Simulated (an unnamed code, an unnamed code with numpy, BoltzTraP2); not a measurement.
# Carriers in BeS, part 3 of 4

Wanted: the gap, valleys, effective masses and constant-relaxation-time transport of BeS.

unnamed code; DFT LDA, scalar-relativistic, plane waves, PAW.

So far, gap on the ground-state mesh (eV): step 2 (a first look on a coarse mesh) 2.90; step 3 (relaxation) 2.82; step 5 (band mesh and path) 2.82; step 6 (effective masses) 2.82.

The database entry behind the starting cell differs from later determinations by our own check (0.1 to 0.3 % short, probably kX units), so it need not match the best structure at ambient conditions.

### 7. Transport from the interpolated bands

Boltzmann transport with one relaxation time: doping only moves the chemical potential, and τ drops out of the Seebeck and Hall coefficients.

This step: DFT LDA, scalar-relativistic, plane waves, PAW (unnamed code with numpy post-processing).

Numbers from this step:

| Property | Result |
| --- | --- |
| hole density-of-states mass at 300 K | 2.04 m_e, all valleys |
| electron density-of-states mass at 300 K | 0.84 m_e, all valleys; rough where light |
| gap used | 2.825 eV |

Rigid bands, constant relaxation time; rows that the mesh does not resolve are left out; x, y and z agree. Transport, by row, the first 40 of 48 rows:

```
T (K)  doping (cm^-3, + holes)  mu - E_VBM (eV)  S x (uV/K)  sigma/tau x (1/(Ω m s))  kappa_e/tau x (W/(m K s))  S² sigma/tau x (W/(m K² s))  R_H, B along z (cm³/C)  Lorenz number (1e-8 V²/K²)  conductivity mass (m_e)  minority/majority carriers  mean S with tau ~ 1/DOS (uV/K)
  300                 -1.00e21            3.232       -26.4                  6.67e19                    4.81e14                      4.63e10                -0.00563                         2.4                    0.422                    3.80e-56                           -13.1
  300                 -3.00e20            3.014       -55.6                  2.18e19                    1.51e14                      6.74e10                 -0.0192                        2.31                    0.388                    5.80e-52                           -34.4
  300                 -1.00e20            2.912      -104.1                  7.61e18                    4.89e13                      8.25e10                 -0.0578                        2.14                     0.37                    8.80e-50                           -71.2
  300                 -3.00e19             2.85      -184.4                  2.34e18                    1.37e13                      7.94e10                  -0.193                        1.95                    0.362                    3.20e-48                          -144.4
  300                 -1.00e19            2.812      -271.3                  7.84e17                    4.41e12                      5.77e10                  -0.577                        1.88                    0.359                    4.20e-47                          -228.2
  300                 -3.00e18            2.778      -372.3                  2.36e17                    1.30e12                      3.27e10                   -1.92                        1.84                    0.358                    5.30e-46                          -327.8
  300                 -1.00e18            2.748      -466.1                  7.87e16                    4.33e11                      1.71e10                   -5.76                        1.83                    0.358                    4.90e-45                          -421.2
  300                 -1.00e17            2.688      -664.2                  7.87e15                    4.32e10                       3.47e9                   -57.6                        1.83                    0.358                    5.00e-43                          -619.1
  300                  1.00e17           0.1705       795.3                  4.78e15                    2.43e10                       3.02e9                    52.2                         1.7                     0.59                    5.00e-43                             747
  300                  1.00e18           0.1108         597                  4.78e16                    2.43e11                      1.70e10                    5.22                         1.7                     0.59                    5.00e-45                           548.9
  300                  3.00e18           0.0822       502.4                  1.43e17                    7.30e11                      3.62e10                    1.74                         1.7                     0.59                    5.50e-46                           454.8
  300                  1.00e19           0.0504       399.1                  4.78e17                    2.44e12                      7.61e10                    0.52                         1.7                     0.59                    4.80e-47                           352.9
  300                  3.00e19           0.0199       305.6                  1.43e18                    7.38e12                      1.34e11                   0.172                        1.72                     0.59                    4.90e-48                           263.2
  300                  1.00e20          -0.0183       205.8                  4.75e18                    2.54e13                      2.01e11                  0.0504                        1.78                    0.593                    3.40e-49                           171.7
  300                  3.00e20          -0.0667       122.7                  1.39e19                    8.28e13                      2.09e11                  0.0162                        1.99                    0.608                    1.70e-50                            94.9
  300                  1.00e21          -0.1628        60.8                  4.30e19                    2.94e14                      1.59e11                 0.00471                        2.28                    0.655                    1.30e-52                            38.8
  600                 -1.00e21            3.226         -52                  6.61e19                    9.20e14                      1.79e11                -0.00562                        2.32                    0.426                    1.80e-28                           -27.6
  600                 -3.00e20            3.002      -104.1                  2.15e19                    2.75e14                      2.33e11                 -0.0191                        2.13                    0.393                    4.60e-26                           -69.4
  600                 -1.00e20            2.888      -174.9                  7.42e18                    8.82e13                      2.27e11                 -0.0577                        1.98                     0.38                    1.20e-24                          -131.9
  600                 -3.00e19            2.803      -268.5                  2.26e18                    2.56e13                      1.63e11                  -0.192                        1.89                    0.374                    2.10e-23                          -221.6
  600                 -1.00e19             2.74      -360.1                  7.57e17                    8.45e12                      9.82e10                  -0.577                        1.86                    0.372                    2.20e-22                          -311.9
  600                 -3.00e18            2.675      -462.8                  2.28e17                    2.52e12                      4.87e10                   -1.92                        1.85                    0.372                    2.50e-21                          -414.1
  600                 -1.00e18            2.618      -557.1                  7.58e16                    8.40e11                      2.35e10                   -5.77                        1.85                    0.371                    2.30e-20                          -508.3
  600                 -1.00e17            2.498      -755.4                  7.59e15                    8.40e10                       4.33e9                   -57.7                        1.84                    0.371                    2.30e-18                          -706.5
  600                  1.00e17           0.3988       877.3                  4.53e15                    4.69e10                       3.49e9                    49.2                        1.73                    0.621                    2.30e-18                           835.7
  600                  1.00e18           0.2797       678.9                  4.53e16                    4.70e11                      2.09e10                    4.92                        1.73                    0.622                    2.30e-20                           637.4
  600                  3.00e18           0.2227       584.3                  1.36e17                    1.41e12                      4.64e10                    1.64                        1.73                    0.622                    2.60e-21                           542.8
  600                  1.00e19           0.1599       480.7                  4.53e17                    4.70e12                      1.05e11                   0.492                        1.73                    0.622                    2.30e-22                           439.4
  600                  3.00e19           0.1016       386.6                  1.36e18                    1.42e13                      2.03e11                   0.164                        1.74                    0.623                    2.50e-23                           345.7
  600                  1.00e20           0.0341       284.7                  4.50e18                    4.79e13                      3.65e11                  0.0488                        1.77                    0.626                    2.00e-24                           245.2
  600                  3.00e20          -0.0377       195.8                  1.33e19                    1.48e14                      5.09e11                  0.0161                        1.86                    0.637                    1.70e-25                           158.4
  600                  1.00e21          -0.1501       111.9                  4.21e19                    5.19e14                      5.27e11                 0.00475                        2.05                    0.669                    5.70e-27                            79.4
  900                 -1.00e21            3.215       -76.6                  6.53e19                    1.31e15                      3.84e11                -0.00559                        2.23                    0.432                    4.20e-19                           -42.8
  900                 -3.00e20            2.981      -143.3                  2.11e19                    3.85e14                      4.33e11                 -0.0191                        2.03                    0.401                    2.90e-17                          -100.9
  900                 -1.00e20            2.848      -223.2                  7.23e18                    1.25e14                      3.60e11                 -0.0575                        1.92                     0.39                    4.70e-16                          -175.5
  900                 -3.00e19            2.737      -321.1                  2.19e18                    3.68e13                      2.26e11                  -0.192                        1.87                    0.386                    6.60e-15                          -271.1
  900                 -1.00e19            2.647      -414.1                  7.33e17                    1.22e13                      1.26e11                  -0.576                        1.85                    0.384                    6.40e-14                          -363.2
  900                 -3.00e18            2.551      -517.2                  2.20e17                    3.66e12                      5.89e10                   -1.92                        1.84                    0.384                    7.20e-13                          -466.1
  900                 -1.00e18            2.466      -611.7                  7.34e16                    1.22e12                      2.75e10                   -5.76                        1.84                    0.384                    6.60e-12                          -560.5
  900                 -1.00e17            2.287        -810                  7.34e15                    1.22e11                       4.82e9                   -57.6                        1.84                    0.384                    6.60e-10                          -758.8
```

Mean of the diagonal. The Seebeck coefficient by p-type doping:

```
p-type doping (cm^-3)  300 K (μV/K)  600 K (μV/K)  900 K (μV/K)
               1.0e17           795           877           928
               1.0e18           597           679           730
               3.0e18           502           584           635
               1.0e19           399           481           531
               3.0e19           306           387           437
               1.0e20           206           285           334
               3.0e20           123           196           243
               1.0e21          60.8           112           152
```

Density of states against energy, zero at the valence-band maximum; read off at these points:

```csv
energy (eV),density of states (states/eV/cell)
-1.48,1.40
-1.40,1.43
-1.20,1.31
-1.00,0.944
-0.80,0.734
-0.60,0.525
-0.40,0.407
-0.20,0.285
0.00,0.013
0.20,0
0.40,0
0.60,0
0.80,0
1.00,0
1.20,0
1.40,0
1.60,0
1.80,0
2.00,0
2.20,0
2.40,0
2.60,0
2.80,0
3.00,0.067
3.20,0.104
3.40,0.164
3.60,0.173
3.80,0.228
4.00,0.305
4.20,0.39
```

Settings: bands on 24×24×24 points, 2526 star functions (5 a point), sums on 120×120×120; no shift of the gap.

The thermal density-of-states mass of electrons, 0.84 mₑ, agrees with 0.82 mₑ from the curvature and the valley count.

### 8. BoltzTraP2

A public code on the same bands checks the own sums.

This step: DFT LDA, scalar-relativistic, plane waves, PAW; rigid bands, constant relaxation time (BoltzTraP2 26.3.1).

Run with:

```bash
$ btp2 -vv -n 2 interpolate -m 8 -e -0.12 -E 0.12 boltztrap.boltztrap
$ btp2 -vv -n 2 integrate interpolation.bt2 250:800:250
```

Numbers of over 12 decimals in the logs are rounded to 6 here.

The program printed:

```text
[... loader messages cut ...]
INFO    │ successfully loaded a VASP calculation
INFO    │ Fermi energy: 0.256018
INFO    │ Number of independent second-order linear response tensors: 1
INFO    │ Nvalence (before BANDANA) = 8.0
INFO    │ BANDANA output
INFO    │ 1 -0.018592 0.204118 True
INFO    │ 2 0.040031 0.204118 True
INFO    │ 3 0.072843 0.204118 True
INFO    │ 4 0.307917 0.436498 True
INFO    │ Nvalence (after BANDANA chops off low and high lying bands) = 6.0
INFO    │ there are 413 irreducible k points in the input
INFO    │ 3304 irreducible k points have been requested
INFO    │ 48 unique rotations
INFO    │ 158592 total k points in the sphere
INFO    │ 3742 irreducible k points have been generated
INFO    │ the interpolation took 2.22 s
INFO    │ about to save the results to <dir>
INFO    │ saving the results took 0.171 s
INFO    │ successfully loaded a BT2 calculation
INFO    │ Fermi energy: 0.256018
INFO    │ sucessfully loaded interpolation.bt2
INFO    │ rebuilding the bands took 1.57 s
INFO    │ computing the DOS took 0.813 s
INFO    │ smoothing the DOS took 0.000755 s
INFO    │ Temperatures: [250. 500. 750.]
INFO    │ Fermi level from DFT: 0.256018
INFO    │ Refined Fermi level: 0.255989
INFO    │ Intrinsic chemical potential for each T: [0.25598946 0.25598946 0.25598946]
INFO    │ Chemical potentials: [0.00346875 0.00386455 0.00426035 ... 0.41351805 0.41391385 0.41430965]
INFO    │ computing the FD moments took 0.349 s
INFO    │ trace output file: interpolation.trace
INFO    │ conductivity/seebeck output file: interpolation.condtens
INFO    │ Hall coefficient output file: interpolation.halltens
INFO    │ JSON output file: interpolation.btj
```

Wall time 9 s (2 threads of Arm Neoverse V2, shared host); peak memory 0.79 GiB.

[end of part 3 of 4]

[Launcher and loader lines and one remark on files are left out of these logs.]

[Logs are printed without paths, hosts, clocks, repeated set-up lines and the standing remarks that a program may print on its own settings, such as how far it seeks lower states.]

[Hosts, paths, dates, database ids (printed as entryN), source tags and the programs' standing remarks are cut or masked in the printed files.]
